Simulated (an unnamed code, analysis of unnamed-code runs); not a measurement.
# O_Br in monolayer CdBr2: energy, spin and levels, part 2 of 3

We look for the structure, spin, formation energy and gap states of neutral O_Br in monolayer CdBr2. Model: a cell of 27 host atoms with 1 Br taken out and 1 O put in.

unnamed code; plane-wave PAW DFT, PBE; supercells relaxed in a periodic cell with vacuum, the primitive cell and the final single points with the Coulomb interaction cut along the normal.

So far, gap on the k-mesh (eV): step 4 (band edges against the vacuum level) 3.24.

## (5) Relaxing the neutral defect

Level of this step: plane-wave PAW DFT, PBE, fully periodic cell with vacuum; relaxation of a defect in a monolayer at fixed charge, a uniform background where charged (unnamed code).

Atoms start from random displacements, so no symmetry is imposed. The relaxation runs in a plain periodic cell, 17 Å high against 33 Å with the cut-off, with 14 Å between the perfect sheet and its image; that is cheaper, but a defect with a dipole feels the field of its images there. The electron count is odd, and the moment is held at 1 μB.

q0_M1.relax/input.yaml reads:

```yaml
crystal:
  lattice:
    - [12.1830194, 0.0, 0.0]
    - [-6.0915097, 10.55080429, 0.0]
    - [0.0, 0.0, 17.0]
  atoms:
    - { symbol: Cd, position: [0.22222222, 0.11111111, 0.5] }
    - { symbol: Br, position: [0.0, 0.0, 0.40777255] }
    - { symbol: Br, position: [0.11111111, 0.22222222, 0.59222745] }
    - { symbol: Cd, position: [0.22222222, 0.44444444, 0.5] }
    - { symbol: Br, position: [0.0, 0.33333333, 0.40777255] }
    - { symbol: Br, position: [0.11111111, 0.55555556, 0.59222745] }
    - { symbol: Cd, position: [0.22222222, 0.77777778, 0.5] }
    - { symbol: Br, position: [0.0, 0.66666667, 0.40777255] }
    - { symbol: Br, position: [0.11111111, 0.88888889, 0.59222745] }
    - { symbol: Cd, position: [0.55555556, 0.11111111, 0.5] }
    - { symbol: Br, position: [0.33333333, 0.0, 0.40777255] }
    - { symbol: Br, position: [0.44444444, 0.22222222, 0.59222745] }
    - { symbol: Cd, position: [0.55555556, 0.44444444, 0.5] }
    - { symbol: Br, position: [0.33333333, 0.33333333, 0.40777255] }
    - { symbol: O, position: [0.44444444, 0.55555556, 0.59222745] }
    - { symbol: Cd, position: [0.55555556, 0.77777778, 0.5] }
    - { symbol: Br, position: [0.33333333, 0.66666667, 0.40777255] }
    - { symbol: Br, position: [0.44444444, 0.88888889, 0.59222745] }
    - { symbol: Cd, position: [0.88888889, 0.11111111, 0.5] }
    - { symbol: Br, position: [0.66666667, 0.0, 0.40777255] }
    - { symbol: Br, position: [0.77777778, 0.22222222, 0.59222745] }
    - { symbol: Cd, position: [0.88888889, 0.44444444, 0.5] }
    - { symbol: Br, position: [0.66666667, 0.33333333, 0.40777255] }
    - { symbol: Br, position: [0.77777778, 0.55555556, 0.59222745] }
    - { symbol: Cd, position: [0.88888889, 0.77777778, 0.5] }
    - { symbol: Br, position: [0.66666667, 0.66666667, 0.40777255] }
    - { symbol: Br, position: [0.77777778, 0.88888889, 0.59222745] }
basis:
  ecutwfc: 420
  xc_grid: 2
hamiltonian:
  xc: pbe
kpoints:
  mp_grid: { grid: [2, 2, 1] }
magnetization:
  spin_polarized: true
  initial_magnetization: 1
  spin_locking: { lock_magnetization: hard }
scf:
  occupations: { method: fixed }
  max_iter: 80
output:
  forces: true
relax:
  f_tol: 0.02
  max_steps: 80
  random_displacement: { amplitude: 0.08, seed: 9493 }
```

Started as:

```bash
> dft run input.yaml --threads 4 --pin off --max-ram 10362MiB --backend cpu --events-out ev --progress --plain --runs-dir out
```

Numbers of over 12 decimals in the logs are rounded to 6 here.

The program printed:

```text
[...]
Crystal: 27 atoms, lattice volume = 2185.191 Å³
Basis set: ecut = 420 eV, 42759 PW (Γ), exchange–correlation on 180×180×240 points (8 copies of the dense FFT grid, shifted against one another)
Bands: 184, of which v1, the nominal top of the filled ones, is band 153 counted from 1 (152 counted from 0)
Symmetry: 1 space group operations
k-points: 4
[...]
Starting moments: Σ|m| = 1 μB on 27 of 27 sites
[...]
SCF iter   1: F=—  HF=-122196.794940 eV  |F-HF|=—  |Δ(HF+E_count)|=         —  Δρ=1.41e-2 (↑1.41e-2 ↓1.41e-2)  dr2=3.55e1  dr2_m=1.50e-2  M=1.000 μB ∫|m|=1.035 μB  β_m=0.30  ethr=3.10e-3  ⟨swp⟩=5.5  Hψ=4740  notcnv=0  defer=204
[...]
spin=Collinear: Resta preconditioning applied to the charge; magnetization (m = ρ↑ − ρ↓) channel mixes plain (no charge-response kernel on spin).
SCF iter   2: F=—  HF=-122191.812218 eV  |F-HF|=—  |Δ(HF+E_count)|=    4.98e0  Δρ=1.68e-2 (↑8.91e-3 ↓1.68e-2)  dr2=1.73e1  dr2_m=5.06e-1  M=1.000 μB ∫|m|=1.063 μB  β_m=0.26  ethr=3.10e-3  ⟨swp⟩=3.4  Hψ=2575  notcnv=0  defer=214
[...]
SCF iter  19: F=-122189.774948 eV  HF=-122189.774948 eV  |F-HF|=4.91e-8  |Δ(HF+E_count)|=   2.45e-6  Δρ=5.48e-6 (↑7.66e-7 ↓5.48e-6)  dr2=2.92e-7  dr2_m=1.50e-7  M=1.000 μB ∫|m|=1.163 μB  ethr=8.48e-10  ⟨swp⟩=4.2  Hψ=4102  notcnv=0
SCF 1 converged in 19 iterations: F = -122189.774948 eV  dr2 = 2.92e-7
[...]
relax step   1: F+E_penalty+E_count = -122189.77494836 eV  Δ(F+E_penalty+E_count) = +0.000e0 eV  max|allowed force component| = 1.827e0 eV/Å  Δτ_max = 0.0000 Å  (19 SCF iters, dr2 threshold 1.00e-5 eV, accepted)
[...]
relax step   2: F+E_penalty+E_count = -122190.44633145 eV  Δ(F+E_penalty+E_count) = -6.714e-1 eV  max|allowed force component| = 1.751e0 eV/Å  Δτ_max = 0.1986 Å  (10 SCF iters, dr2 threshold 1.00e-4 eV, accepted)
relax step   3: F+E_penalty+E_count = -122190.91695895 eV  Δ(F+E_penalty+E_count) = -4.706e-1 eV  max|allowed force component| = 1.365e0 eV/Å  Δτ_max = 0.1932 Å  (9 SCF iters, dr2 threshold 1.00e-4 eV, accepted)
relax step   4: F+E_penalty+E_count = -122191.22368741 eV  Δ(F+E_penalty+E_count) = -3.067e-1 eV  max|allowed force component| = 7.383e-1 eV/Å  Δτ_max = 0.1950 Å  (9 SCF iters, dr2 threshold 1.00e-4 eV, accepted)
relax step   5: F+E_penalty+E_count = -122191.34836898 eV  Δ(F+E_penalty+E_count) = -1.247e-1 eV  max|allowed force component| = 1.409e-1 eV/Å  Δτ_max = 0.1970 Å  (9 SCF iters, dr2 threshold 1.00e-4 eV, accepted)
relax step   6: F+E_penalty+E_count = -122191.36987377 eV  Δ(F+E_penalty+E_count) = -2.150e-2 eV  max|allowed force component| = 7.773e-2 eV/Å  Δτ_max = 0.1977 Å  (10 SCF iters, dr2 threshold 1.24e-6 eV, accepted)
[...]
relax step   7: F+E_penalty+E_count = -122191.37701044 eV  Δ(F+E_penalty+E_count) = -7.137e-3 eV  max|allowed force component| = 9.795e-3 eV/Å  Δτ_max = 0.0330 Å  (10 SCF iters, accepted)
SCF converged after 10 iterations
Stability checked in part: among states of this total moment the steps that led to this state did not find it unstable. No probe was made; neither looks for a lower state of another moment (fixed_total_moment; see scf.lower_state_search)
Magnetization: 1.0000 μB (153.0000 up, 152.0000 down)
Absolute magnetization: 1.1183 μB (∫|ρ↑−ρ↓|, with the PAW one-centre terms)
[...]
Per-site moments (μB) at R_I (Å): [(8.846672311751898e-5, 1.158445), (0.0024572, 1.161050), (0.000256988, 1.159130), [... 24 left out ...]
Free energy (F): -122191.377010 eV
[...]
Internal energy: -122191.377010 eV  (E = F + TS)
E sigma→0 (E₀):  -122191.377010 eV
Fermi energy:    -3.290601 (↑ -3.321941, ↓ -3.290601) eV
[...]
--- Forces (eV/Å), atoms counted from 1 ---
  atom   1  Cd    -0.00160375     0.00765381    -0.00401670
  atom   2  Br    -0.00198162    -0.00025062    -0.00324240
  atom   3  Br     0.00283429    -0.00182584    -0.00342312
  atom   4  Cd    -0.00979439    -0.00375464     0.00447960
  atom   5  Br     0.00161965    -0.00123974     0.00409660
  atom   6  Br     0.00034731    -0.00083834    -0.00266201
  atom   7  Cd     0.00264126    -0.00219994    -0.00107193
  atom   8  Br    -0.00100707    -0.00298440    -0.00191475
  atom   9  Br    -0.00225415    -0.00149649     0.00402980
  atom  10  Cd     0.00148313    -0.00167353    -0.00277666
  atom  11  Br     0.00208733     0.00415592    -0.00179434
  atom  12  Br    -0.00206121     0.00192539     0.00083085
  atom  13  Cd     0.00911417    -0.00360189     0.00237601
  atom  14  Br    -0.00100284    -0.00273109     0.00537358
  atom  15  O     -0.00084884    -0.00183748     0.00245079
  atom  16  Cd    -0.00136881     0.00845245     0.00312093
  atom  17  Br    -0.00342307     0.00118157    -0.00111663
  atom  18  Br     0.00104423    -0.00230174    -0.00070990
  atom  19  Cd     0.00008050     0.00215864     0.00032642
  atom  20  Br     0.00045316    -0.00040837     0.00172817
  atom  21  Br    -0.00076421    -0.00017129    -0.00709501
  atom  22  Cd     0.00393694    -0.00056666    -0.00146517
  atom  23  Br    -0.00029310     0.00009034     0.00293145
  atom  24  Br    -0.00342195     0.00313058     0.00133360
  atom  25  Cd    -0.00226935    -0.00136500    -0.00240610
  atom  26  Br     0.00421653     0.00259688     0.00085179
  atom  27  Br     0.00223933    -0.00209620    -0.00024327
  max |Σ_I F_I| component: 8.42e-6 eV/Å
--- Relaxed structure (7 steps of the walk, 7 accepted, 0 SCFs on fresh bases) ---
  F+E_penalty+E_count = -122191.37701044 eV   max|allowed force component| = 9.795e-3 eV/Å
  atoms:
    - { symbol: Cd, position: [0.223140, 0.111894, 0.503631] }
    - { symbol: Br, position: [0.000355, 0.000882, 0.412427] }
    - { symbol: Br, position: [0.117685, 0.229043, 0.594282] }
    - { symbol: Cd, position: [0.234475, 0.450589, 0.500396] }
    - { symbol: Br, position: [0.002183, 0.334755, 0.412703] }
    - { symbol: Br, position: [0.117766, 0.555824, 0.594269] }
    - { symbol: Cd, position: [0.223277, 0.778069, 0.503633] }
    - { symbol: Br, position: [0.000481, 0.666647, 0.412372] }
    - { symbol: Br, position: [0.111923, 0.889461, 0.595890] }
    - { symbol: Cd, position: [0.557122, 0.112162, 0.504070] }
    - { symbol: Br, position: [0.334735, 0.000668, 0.412385] }
    - { symbol: Br, position: [0.445550, 0.228811, 0.594293] }
    - { symbol: Cd, position: [0.550473, 0.450507, 0.500435] }
    - { symbol: Br, position: [0.331340, 0.328234, 0.404844] }
    - { symbol: O, position: [0.445378, 0.556238, 0.538402] }
    - { symbol: Cd, position: [0.550817, 0.767205, 0.500761] }
    - { symbol: Br, position: [0.331731, 0.669947, 0.405077] }
    - { symbol: Br, position: [0.445636, 0.883932, 0.594420] }
    - { symbol: Cd, position: [0.889329, 0.112199, 0.503919] }
    - { symbol: Br, position: [0.666728, -0.000771, 0.412868] }
    - { symbol: Br, position: [0.778706, 0.222916, 0.597127] }
    - { symbol: Cd, position: [0.889259, 0.444305, 0.503949] }
    - { symbol: Br, position: [0.666675, 0.334536, 0.412743] }
    - { symbol: Br, position: [0.772440, 0.555611, 0.594230] }
    - { symbol: Cd, position: [0.889155, 0.778076, 0.503658] }
    - { symbol: Br, position: [0.672604, 0.669871, 0.405051] }
    - { symbol: Br, position: [0.772554, 0.883875, 0.594377] }
```

Run time: 8.6 min. Hardware: 4 threads of Arm Neoverse V1, shared host; peak memory 7.2 GiB; 34 min of CPU time.

In the next tables energies count from the displaced start, and moves from the positions in the input.

Step by step:

```
step  energy less that of the first step (eV)  largest force component (eV/Å)
   1                                   0.0000                          1.8270
   2                                  -0.6714                          1.7513
   3                                  -1.1420                          1.3645
   4                                  -1.4487                          0.7383
   5                                  -1.5734                          0.1409
   6                                  -1.5949                          0.0777
   7                                  -1.6021                          0.0098
```

The atoms that moved most (Å, from the sites as typed, ahead of the random displacement, the mean shift of all atoms taken out):

```
atom      dx      dy      dz  length
 O15   0.001   0.001  -0.923   0.923
 Cd4   0.106   0.059  -0.001   0.121
Cd13  -0.105   0.058   0.000   0.120
Cd16   0.000  -0.118   0.005   0.118
Br14   0.001  -0.060  -0.057   0.083
Br20  -0.001  -0.014   0.079   0.080
 Br3   0.032   0.066   0.027   0.078
Br23  -0.013   0.007   0.077   0.078
```

Final coordinates:

```xyz
27
Lattice="12.1830 0.0000 0.0000 -6.0915 10.5508 0.0000 0.0000 0.0000 17.0000" Properties=species:S:1:pos:R:3
Cd    2.0369    1.1806    8.5617
Br   -0.0011    0.0093    7.0113
Br    0.0385    2.4166   10.1028
Cd    0.1118    4.7541    8.5067
Br   -2.0126    3.5319    7.0160
Br   -1.9511    5.8644   10.1026
Cd   -2.0194    8.2093    8.5618
Br   -4.0550    7.0337    7.0103
Br   -4.0546    9.3845   10.1301
Cd    6.1042    1.1834    8.5692
Br    4.0740    0.0070    7.0105
Br    4.0343    2.4141   10.1030
Cd    3.9621    4.7532    8.5074
Br    2.0373    3.4631    6.8823
O     2.0377    5.8688    9.1528
Cd    2.0372    8.0946    8.5129
Br   -0.0395    7.0685    6.8863
Br    0.0447    9.3262   10.1051
Cd   10.1513    1.1838    8.5666
Br    8.1275   -0.0081    7.0188
Br    8.1291    2.3519   10.1512
Cd    8.1274    4.6878    8.5671
Br    6.0843    3.5296    7.0166
Br    6.0261    5.8621   10.1019
Cd    6.0929    8.2093    8.5622
Br    4.1138    7.0677    6.8859
Br    4.0279    9.3256   10.1044
```

Neighbours of the ideal centre at the end:

```
atom  distance (Å)
 O15         0.915
 Cd4         2.710
Cd13         2.719
Cd16         2.721
 Br3         3.980
 Br6         3.982
Br17         3.983
Br14         3.987
Br12         3.988
Br26         3.990
Br18         3.994
Br24         3.996
Br27         3.999
```

With the common shift of the atoms taken out, the largest displacement is 0.92 Å, and the sheet with its defect is 0.13 Å thicker than the perfect one.

(Part 2 of 3 ends here.)

[Logs are printed without paths, hosts, clocks, repeated set-up lines and the standing remarks that a program may print on its own settings, such as how far it seeks lower states.]

[Hosts, paths, dates, database ids (printed as entryN), source tags and the programs' standing remarks are cut or masked in the printed files.]

[Maps of the electrostatic potential energy from the unnamed code leave out the sawtooth potential of an applied field or a dipole correction, so their vacuum need not be flat.]
